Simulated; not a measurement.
**Surface bands of Ta(110), 13 layers**

Which states of Ta(110), 13 layers live at the surface?

Program: an electronic-structure code. Level of theory: plane-wave DFT, PBE, built-in PAW, in the first sound run; inputs show where later runs differ. Results are calculated unless marked as measured.

The experiments to compare with:

“Anisotropic work function of elemental crystals” (2019, arxiv:1902.07811) quotes from earlier work for Ta (clean (110) face, a compiled value): work function (clean (110) face, a compiled value) 4.74 eV.

### 1. The structure

The cell holds 13 atoms: 13 Ta. Cell: a = 2.867 Å, b = 2.867 Å, c = 46.086 Å, α = 90.0°, β = 90.0°, γ = 70.5°. Vacuum lies along c.

### 2. Relaxation

The structure is relaxed first, because levels and dipoles at a surface follow the positions of the outer atoms.

input.yaml reads:

```yaml
crystal:
  lattice:
    - [2.3405234457, -1.655, 0.0]
    - [2.3405234457, 1.655, 0.0]
    - [0.0, 0.0, 46.0862813487]
  atoms:
    - { symbol: Ta, position: [0.0, 0.0, 0.1952858798] }
    - { symbol: Ta, position: [0.5, 0.5, 0.2460715665] }
    - { symbol: Ta, position: [0.0, 0.0, 0.2968572532] }
    - { symbol: Ta, position: [0.5, 0.5, 0.3476429399] }
    - { symbol: Ta, position: [0.0, 0.0, 0.3984286266] }
    - { symbol: Ta, position: [0.5, 0.5, 0.4492143133] }
    - { symbol: Ta, position: [0.0, 0.0, 0.5] }
    - { symbol: Ta, position: [0.5, 0.5, 0.5507856867] }
    - { symbol: Ta, position: [0.0, 0.0, 0.6015713734] }
    - { symbol: Ta, position: [0.5, 0.5, 0.6523570601] }
    - { symbol: Ta, position: [0.0, 0.0, 0.7031427468] }
    - { symbol: Ta, position: [0.5, 0.5, 0.7539284335] }
    - { symbol: Ta, position: [0.0, 0.0, 0.8047141202] }
kpoints:
  mp_grid: { grid: [14, 14, 1] }
hamiltonian:
  xc: pbe
scf:
  occupations: { method: fermi_dirac, width: 0.1 }
  convergence: { dr2_threshold: 1.0e-08 }
efield:
  axis: 3
  dipole_correction: true
  ramp_position: 0.97
  ramp_width: 0.06
relax:
  f_tol: 0.01
  max_steps: 60
  constraints: [{ sites: [3, 4, 5, 6, 7, 8, 9] }]
output:
  write_potential: true
  write_density: true
  volumetric_format: npy
```

Run with:

```sh
dft run input.yaml --threads 4 --pin off --max-ram 12288MiB --backend cpu --events-out ev --progress --plain --runs-dir out
```

Numbers of over 12 decimals in the logs are rounded to 6 here.

What it wrote:

```text
Engine: dft, aarch64-unknown-linux-gnu
Pseudopotentials: kind: paw
Pseudopotential: Ta, paw, valence charge 13, recommended cutoff 420 eV (normal), Ta.paw
Functional definition: PBE
  parameter kappa = 0.804
  parameter beta = 0.066725
  exchange = pbe_x(kappa = kappa, mu = beta*pi^2/3)
  correlation = pbe_c(beta = beta)
Crystal: 13 atoms, lattice volume = 357.037 Å³
Basis set: ecut = 420 eV, 7001 PW (Γ), exchange–correlation on 40×40×640 points (8 copies of the dense FFT grid, shifted against one another)
Bands: 102, of which v1, the nominal top of the filled ones, is band 85 counted from 1 (84 counted from 0)
Symmetry: 4 space group operations
k-points: 57 of 196
Non-local potential: Ta, projectors of the file, l = 0: 3, l = 1: 2, l = 2: 2, l = 3: 1
PAW form: soft (Blöchl's): semilocal exchange-correlation on the pseudo side does not see the compensation charge
PAW one-centre angular grid: Ta, 590 points (default); XC on 64 Gauss nodes
Initial density: superposition of atomic densities (neutral atoms: chi_scale 0, normalization atom), corrected by the library's trained network
Initial wavefunctions: pseudopotential atomic-orbital guess
Functional: x = pbe(κ = 0.804, μ = 0.219515), c = pbe(β = 0.066725)
SCF iter   1: F=—  HF=-129117.554965 eV  |F-HF|=—  |Δ(HF+E_count)|=         —  Δρ=1.26e-2  dr2=8.47e1  ethr=1.77e-3  p=0.000 e·Å  D=1.74e-13 V/Å  ΔV_dip=-0.00 eV  dr2_dipole=6.58e-6  V_vac-E_F(+/−)=5.27/5.27 eV  ⟨swp⟩=8.0  Hψ=26158  notcnv=0  defer=23
efield: sawtooth ramp at fractional position 0.9700 (set: `efield.ramp_position`, or a place that a band, a saddle search or an elastic batch's reference lends), width 0.0600; the density the first Hamiltonian is built on has a dipole p = 0.000 e·Å; the dipole correction subtracts the counter field D = 1.74e-13 V/Å, which shifts the + side's vacuum level by -0.00 eV against the − side's; the planar-averaged density in the ramp window peaks in size at 2.3e-5 e/Å³
preconditioner: auto → LDOS  [metal: Δε(μ)=0.004 eV  Ē_g=4.081 eV  σ=0.100 eV  W_gap=0.01  n_scr=70 (ndim 8)  ℏωp=15.8 eV  f_vac=0.308  D(μ)=16.82/eV (n_scr^D=176)  β→1.0]
SCF iter   2: F=—  HF=-129117.225560 eV  |F-HF|=—  |Δ(HF+E_count)|=   3.29e-1  Δρ=2.04e-3  dr2=6.11e-1  ethr=1.77e-3  p=-0.000 e·Å  D=-1.56e-5 V/Å  ΔV_dip=0.00 eV  dr2_dipole=8.57e-6  V_vac-E_F(+/−)=4.84/4.84 eV  ⟨swp⟩=2.7  Hψ=7001  notcnv=0  defer=35
SCF iter   3: F=—  HF=-129117.224240 eV  |F-HF|=—  |Δ(HF+E_count)|=   1.32e-3  Δρ=4.95e-4  dr2=1.43e-2  ethr=3.61e-4  p=-0.000 e·Å  D=-3.53e-6 V/Å  ΔV_dip=0.00 eV  dr2_dipole=6.11e-8  V_vac-E_F(+/−)=4.80/4.80 eV  ⟨swp⟩=1.8  Hψ=5887  notcnv=0  defer=52
SCF iter   4: F=—  HF=-129117.223906 eV  |F-HF|=—  |Δ(HF+E_count)|=   3.34e-4  Δρ=1.36e-4  dr2=2.10e-4  ethr=8.46e-6  p=-0.000 e·Å  D=-1.62e-6 V/Å  ΔV_dip=0.00 eV  dr2_dipole=1.56e-8  V_vac-E_F(+/−)=4.78/4.78 eV  ⟨swp⟩=2.1  Hψ=7443  notcnv=0  defer=52
SCF iter   5: F=—  HF=-129117.223936 eV  |F-HF|=—  |Δ(HF+E_count)|=   3.05e-5  Δρ=4.01e-5  dr2=5.09e-5  ethr=1.24e-7  p=-0.000 e·Å  D=-7.84e-7 V/Å  ΔV_dip=0.00 eV  dr2_dipole=9.34e-10  V_vac-E_F(+/−)=4.78/4.78 eV  ⟨swp⟩=3.0  Hψ=10609  notcnv=0  defer=52
SCF iter   6: F=—  HF=-129117.223894 eV  |F-HF|=—  |Δ(HF+E_count)|=   4.18e-5  Δρ=1.52e-5  dr2=2.47e-6  ethr=3.01e-8  p=-0.000 e·Å  D=-3.92e-7 V/Å  ΔV_dip=0.00 eV  dr2_dipole=2.34e-11  V_vac-E_F(+/−)=4.78/4.78 eV  ⟨swp⟩=1.8  Hψ=6625  notcnv=0  defer=52
SCF iter   7: F=—  HF=-129117.223635 eV  |F-HF|=—  |Δ(HF+E_count)|=   2.59e-4  Δρ=3.97e-6  dr2=4.33e-7  ethr=1.46e-9  p=-0.000 e·Å  D=-1.56e-7 V/Å  ΔV_dip=0.00 eV  dr2_dipole=7.34e-11  V_vac-E_F(+/−)=4.79/4.79 eV  ⟨swp⟩=2.5  Hψ=9864  notcnv=0  defer=52
SCF iter   8: F=—  HF=-129117.223635 eV  |F-HF|=—  |Δ(HF+E_count)|=   7.71e-8  Δρ=1.32e-6  dr2=2.43e-8  ethr=2.56e-10  p=-0.000 e·Å  D=-7.27e-8 V/Å  ΔV_dip=0.00 eV  dr2_dipole=2.16e-13  V_vac-E_F(+/−)=4.79/4.79 eV  ⟨swp⟩=1.8  Hψ=6718  notcnv=0  defer=52
SCF iter   9: F=-129117.223635 eV  HF=-129117.223635 eV  |F-HF|=3.35e-10  |Δ(HF+E_count)|=   6.50e-9  Δρ=4.30e-7  dr2=2.28e-9  ethr=5.92e-12  p=-0.000 e·Å  D=-2.26e-8 V/Å  ΔV_dip=0.00 eV  dr2_dipole=3.02e-12  V_vac-E_F(+/−)=4.79/4.79 eV  ⟨swp⟩=10.9  Hψ=42642  notcnv=0
SCF 1 converged in 9 iterations: F = -129117.223635 eV  dr2 = 2.28e-9
  greatest PAW one-centre occupation: 0.999 electrons in one spin orbital (limit 2), on the Ta atom at site 3 (counted from 0), in its partial waves of l = 0
relax step   1: F+E_penalty+E_count = -129117.22363550 eV  Δ(F+E_penalty+E_count) = +0.000e0 eV  max|allowed force component| = 4.291e-1 eV/Å  Δτ_max = 0.0000 Å  (9 SCF iters, accepted)
Initial density: handed on by an earlier stage of this run
Initial wavefunctions: those handed on with the density
iter 1 solved again at ethr=2.89e-3 eV; its pass at ethr=3.10e-3 eV (dr2=4.89e0 eV) is discarded
SCF iter   1: F=—  HF=-129117.357897 eV  |F-HF|=—  |Δ(HF+E_count)|=         —  Δρ=1.09e-2  dr2=6.58e0  ethr=2.89e-3  p=-0.000 e·Å  D=-2.26e-8 V/Å  ΔV_dip=0.00 eV  dr2_dipole=7.59e-12  V_vac-E_F(+/−)=4.79/4.79 eV  ⟨swp⟩=1.2  Hψ=19950  notcnv=0  defer=61
efield: sawtooth ramp at fractional position 0.9700 (set: `efield.ramp_position`, or a place that a band, a saddle search or an elastic batch's reference lends), width 0.0600; the density the first Hamiltonian is built on has a dipole p = -0.000 e·Å; the dipole correction subtracts the counter field D = -2.26e-8 V/Å, which shifts the + side's vacuum level by +0.00 eV against the − side's; the planar-averaged density in the ramp window peaks in size at 1.2e-5 e/Å³
preconditioner: auto → LDOS  [metal: Δε(μ)=0.003 eV  Ē_g=4.105 eV  σ=0.100 eV  W_gap=0.01  n_scr=70 (ndim 8)  ℏωp=15.8 eV  f_vac=0.314  D(μ)=16.40/eV (n_scr^D=172)  β→1.0]
SCF iter   2: F=—  HF=-129117.189372 eV  |F-HF|=—  |Δ(HF+E_count)|=   1.69e-1  Δρ=6.09e-3  dr2=6.39e-1  ethr=2.89e-3  p=0.000 e·Å  D=1.77e-7 V/Å  ΔV_dip=-0.00 eV  dr2_dipole=6.18e-10  V_vac-E_F(+/−)=4.50/4.50 eV  ⟨swp⟩=3.6  Hψ=10001  notcnv=0  defer=68
SCF iter   3: F=—  HF=-129117.130448 eV  |F-HF|=—  |Δ(HF+E_count)|=   5.89e-2  Δρ=2.15e-3  dr2=8.87e-2  ethr=3.78e-4  p=0.000 e·Å  D=3.82e-7 V/Å  ΔV_dip=-0.00 eV  dr2_dipole=5.61e-10  V_vac-E_F(+/−)=4.66/4.66 eV  ⟨swp⟩=3.1  Hψ=11910  notcnv=0  defer=87
SCF iter   4: F=—  HF=-129117.119351 eV  |F-HF|=—  |Δ(HF+E_count)|=   1.11e-2  Δρ=4.68e-4  dr2=3.83e-3  ethr=5.25e-5  p=0.000 e·Å  D=4.94e-7 V/Å  ΔV_dip=-0.00 eV  dr2_dipole=2.09e-11  V_vac-E_F(+/−)=4.63/4.63 eV  ⟨swp⟩=2.1  Hψ=8007  notcnv=0  defer=87
[...]
SCF 3 converged in 10 iterations: F = -129117.262120 eV  dr2 = 7.45e-10
  greatest PAW one-centre occupation: 1.000 electrons in one spin orbital (limit 2), on the Ta atom at site 12 (counted from 0), in its partial waves of l = 0
relax step   3: F+E_penalty+E_count = -129117.26212002 eV  Δ(F+E_penalty+E_count) = -3.848e-2 eV  max|allowed force component| = 5.085e-2 eV/Å  Δτ_max = 0.0583 Å  (10 SCF iters, accepted)
[...]
relax step   4: F+E_penalty+E_count = -129117.26243955 eV  Δ(F+E_penalty+E_count) = -3.195e-4 eV  max|allowed force component| = 1.708e-2 eV/Å  Δτ_max = 0.0074 Å  (7 SCF iters, accepted)
SCF iter   1: F=—  HF=-129117.262799 eV  |F-HF|=—  |Δ(HF+E_count)|=         —  Δρ=1.12e-4  dr2=4.28e-4  ethr=1.23e-6  p=0.000 e·Å  D=1.20e-9 V/Å  ΔV_dip=-0.00 eV  dr2_dipole=1.96e-11  V_vac-E_F(+/−)=4.74/4.74 eV  ⟨swp⟩=2.1  Hψ=8211  notcnv=0  defer=89
efield: sawtooth ramp at fractional position 0.9700 (set: `efield.ramp_position`, or a place that a band, a saddle search or an elastic batch's reference lends), width 0.0600; the density the first Hamiltonian is built on has a dipole p = 0.000 e·Å; the dipole correction subtracts the counter field D = 1.20e-9 V/Å, which shifts the + side's vacuum level by -0.00 eV against the − side's; the planar-averaged density in the ramp window peaks in size at 2.9e-6 e/Å³
preconditioner: auto → LDOS  [metal: Δε(μ)=0.001 eV  Ē_g=4.060 eV  σ=0.100 eV  W_gap=0.00  n_scr=70 (ndim 8)  ℏωp=15.8 eV  f_vac=0.309  D(μ)=16.32/eV (n_scr^D=172)  β→1.0]
SCF iter   2: F=—  HF=-129117.262783 eV  |F-HF|=—  |Δ(HF+E_count)|=   1.59e-5  Δρ=7.56e-5  dr2=7.15e-5  ethr=2.53e-7  p=0.000 e·Å  D=3.80e-9 V/Å  ΔV_dip=-0.00 eV  dr2_dipole=4.81e-12  V_vac-E_F(+/−)=4.74/4.74 eV  ⟨swp⟩=2.0  Hψ=8685  notcnv=0  defer=89
SCF iter   3: F=—  HF=-129117.262739 eV  |F-HF|=—  |Δ(HF+E_count)|=   4.41e-5  Δρ=2.17e-5  dr2=7.33e-6  ethr=4.23e-8  p=-0.000 e·Å  D=-1.96e-9 V/Å  ΔV_dip=0.00 eV  dr2_dipole=9.93e-13  V_vac-E_F(+/−)=4.74/4.74 eV  ⟨swp⟩=2.0  Hψ=9933  notcnv=0  defer=89
SCF iter   4: F=—  HF=-129117.262477 eV  |F-HF|=—  |Δ(HF+E_count)|=   2.62e-4  Δρ=5.14e-6  dr2=2.25e-7  ethr=4.34e-9  p=-0.000 e·Å  D=-7.25e-9 V/Å  ΔV_dip=0.00 eV  dr2_dipole=8.68e-12  V_vac-E_F(+/−)=4.74/4.74 eV  ⟨swp⟩=2.3  Hψ=8707  notcnv=0  defer=89
SCF iter   5: F=—  HF=-129117.262477 eV  |F-HF|=—  |Δ(HF+E_count)|=   9.57e-8  Δρ=1.51e-6  dr2=2.86e-8  ethr=1.33e-10  p=-0.000 e·Å  D=-3.19e-9 V/Å  ΔV_dip=0.00 eV  dr2_dipole=7.40e-13  V_vac-E_F(+/−)=4.74/4.74 eV  ⟨swp⟩=2.1  Hψ=8906  notcnv=0  defer=89
SCF iter   6: F=-129117.262477 eV  HF=-129117.262477 eV  |F-HF|=6.69e-10  |Δ(HF+E_count)|=   6.94e-9  Δρ=4.75e-7  dr2=2.85e-9  ethr=5.92e-12  p=-0.000 e·Å  D=-3.95e-9 V/Å  ΔV_dip=0.00 eV  dr2_dipole=4.62e-15  V_vac-E_F(+/−)=4.74/4.74 eV  ⟨swp⟩=10.4  Hψ=41336  notcnv=0
SCF 5 converged in 6 iterations: F = -129117.262477 eV  dr2 = 2.85e-9
  greatest PAW one-centre occupation: 0.999 electrons in one spin orbital (limit 2), on the Ta atom at site 12 (counted from 0), in its partial waves of l = 0
relax step   5: F+E_penalty+E_count = -129117.26247684 eV  Δ(F+E_penalty+E_count) = -3.729e-5 eV  max|allowed force component| = 1.192e-3 eV/Å  Δτ_max = 0.0013 Å  (6 SCF iters, accepted)
NSCF: frozen V_eff on 57 k-points
the band table was solved once a step of the walk had ended and its energy, with any forces and stress, was formed, with the checks that follow a solve (28827 applications of the Hamiltonian). They found nothing against the state; the energy, forces and stress were not computed again (output.eigenvalues in the input reference)
WARN: The output density's exchange-correlation potential varies sharply where the density is thin. Do not read a vacuum level from v_tot or v_xc, or from such a field of the output density. On a cell that repeats whose density bears no net charge and no dipole along the vacuum's axis use v_es (v_loc + v_h of the components); under efield.dipole_correction with no amplitude use v_es + v_field, which holds any externa [...]
SCF converged after 6 iterations
Free energy (F): -129117.262477 eV
Harris-Foulkes:  -129117.262477 eV  (|F-HF|=6.69e-10)
Internal energy: -129116.716009 eV  (E = F + TS)
E sigma→0 (E₀):  -129116.989243 eV
Entropy (-TS):   -0.546468 eV (-42.036 meV/atom)
Fermi energy:    10.712006 eV
Dipole field:    D = 0.000000 V/Å  (p = 0.000000 e·Å, saw-weighted, corrected)
Work function:   Φ+ = 4.7374 eV   Φ− = 4.7374 eV
Levels:          The Fermi level and band energies are counted from a zero that moves with the ramp; work functions are not
--- Per-component energies (eV) ---
  E_band       = -2692.568995
  E_kinetic    = 4751.912631
  E_local      = -305435.139779  (includes V_loc(G=0)·N_el)
  E_nonlocal   = 193.262970
  E_hartree    = 150956.672186
  E_xc         = -2836.395037
  E_vxc        = -2647.846255  (∫ρ·V_xc dr)
  E_paw        = -109155.879637  (= ΣΔE_a)
  E_vpaw       = -1468.080269  (= ΣTr[D̂ρ^β])
  E_aug_tail   = 0.001775  (compensation charges beyond the density's cutoff)
  E_efield     = 0.000000  (sawtooth field / dipole correction)
  E_vefield    = 0.000000  (∫n·V_field dr)
  E_ewald      = 132408.848882
  E_smearing   = -0.546468  (= −TS)
  E_closure    = 0.000000  (closes the sum)
  Σ components = -129117.262477   (vs F -129117.262477, Δ=0.00e0)
--- Forces (eV/Å), atoms counted from 1 ---
  atom   1  Ta     0.00000000    -0.00000000    -0.00023933
  atom   2  Ta    -0.00000000     0.00000000     0.00119188
  atom   3  Ta     0.00000000    -0.00000000    -0.00008279
  atom   4  Ta     0.00000000     0.00000000    -0.08193642
  atom   5  Ta     0.00000000     0.00000000    -0.01648179
  atom   6  Ta    -0.00000000     0.00000000     0.00479842
  atom   7  Ta     0.00000000    -0.00000000    -0.00000003
  atom   8  Ta     0.00000000    -0.00000000    -0.00479844
  atom   9  Ta    -0.00000000     0.00000000     0.01648171
  atom  10  Ta    -0.00000000     0.00000000     0.08193581
  atom  11  Ta    -0.00000000    -0.00000000     0.00008170
  atom  12  Ta     0.00000000    -0.00000000    -0.00118974
  atom  13  Ta    -0.00000000    -0.00000000     0.00023900
  max |Σ_I F_I| component: 3.28e-8 eV/Å
--- Band table (eV; the first three rows and the last of 57) ---
  k-point 0: bands = [... 81 lower, 11.1015, 11.1410, 11.1506, 11.2663, 11.3288, 11.3467, 11.3855, 11.4164, ... 13 higher]
  k-point 1: bands = [... 81 lower, 10.9714, 11.0283, 11.0817, 11.1873, 11.2039, 11.3025, 11.3118, 11.4034, ... 13 higher]
  k-point 2: bands = [... 81 lower, 10.6515, 10.8058, 10.8577, 10.8976, 10.9754, 11.0173, 11.1146, 11.1585, ... 13 higher]
  k-point 56: bands = [... 81 lower, 11.3526, 11.8415, 11.9323, 12.4054, 12.4349, 12.6484, 12.6906, 12.8013, ... 13 higher]
--- Relaxed structure (5 steps of the walk, 4 accepted, 0 SCFs on fresh bases) ---
  F+E_penalty+E_count = -129117.26247684 eV   max|allowed force component| = 1.192e-3 eV/Å
  atoms:
    - { symbol: Ta, position: [-6.17886213553167e-19, -6.178862135531708e-19, 0.196416] }
    - { symbol: Ta, position: [0.500000, 0.500000, 0.245348] }
    - { symbol: Ta, position: [2.2531907023218936e-19, 2.2531907023218907e-19, 0.296445] }
    - { symbol: Ta, position: [0.500000, 0.500000, 0.3476429399] }
    - { symbol: Ta, position: [0.0, 0.0, 0.3984286266] }
    - { symbol: Ta, position: [0.500000, 0.500000, 0.449214] }
    - { symbol: Ta, position: [0.0, 0.0, 0.5] }
    - { symbol: Ta, position: [0.500000, 0.500000, 0.5507856867] }
    - { symbol: Ta, position: [0.0, 0.0, 0.601571] }
    - { symbol: Ta, position: [0.500000, 0.500000, 0.652357] }
    - { symbol: Ta, position: [-2.2531766971411944e-19, -2.2531766971411925e-19, 0.703555] }
    - { symbol: Ta, position: [0.500000, 0.500000, 0.754652] }
    - { symbol: Ta, position: [6.178908393985169e-19, 6.178908393985152e-19, 0.803584] }
```

Wall time 5.7 min (4 threads of Arm Neoverse V1, shared host); peak memory 2 GiB; 23 min of CPU time.

Relaxation path:

| step | energy less that of the first step (eV) | largest force component (eV/Å) |
| --- | --- | --- |
| 1 | 0.0000 | 0.4291 |
| 2 | 0.1045 | 1.0136 |
| 3 | -0.0385 | 0.0509 |
| 4 | -0.0388 | 0.0171 |
| 5 | -0.0388 | 0.0012 |

Relaxation step 2 was tried and not accepted.

Forces are held to the 4 operations that the run works with; a distortion that breaks them can't arise in this run.

The atoms that moved most (Å):

| atom | dx | dy | dz | length |
| --- | --- | --- | --- | --- |
| Ta13 | 0.000 | 0.000 | -0.052 | 0.052 |
| Ta1 | 0.000 | 0.000 | 0.052 | 0.052 |
| Ta2 | 0.000 | 0.000 | -0.033 | 0.033 |
| Ta12 | 0.000 | 0.000 | 0.033 | 0.033 |
| Ta3 | 0.000 | 0.000 | -0.019 | 0.019 |
| Ta11 | 0.000 | 0.000 | 0.019 | 0.019 |

This step gave:

```yaml
energy_at_zero_smearing: -129116.9892 eV
work_function_upper_face: 4.737 eV
```

The relaxation took 5 steps and lowered the energy by 0.039 eV; the largest force on the free atoms ends at 0.0012 eV/Å.

The work function of the upper face is 4.74 eV.

(Continued in part 2 of 3.)

[Logs are printed without paths, hosts, clocks, repeated set-up lines and the standing remarks that a program may print on its own settings, such as how far it seeks lower states.]

[Hosts, paths, dates, database ids (printed as entryN), source tags and the programs' standing remarks are cut or masked in the printed files.]

[Maps of the electrostatic potential energy from the program leave out the sawtooth potential of an applied field or a dipole correction, so their vacuum need not be flat; planar profiles and work functions include it.]
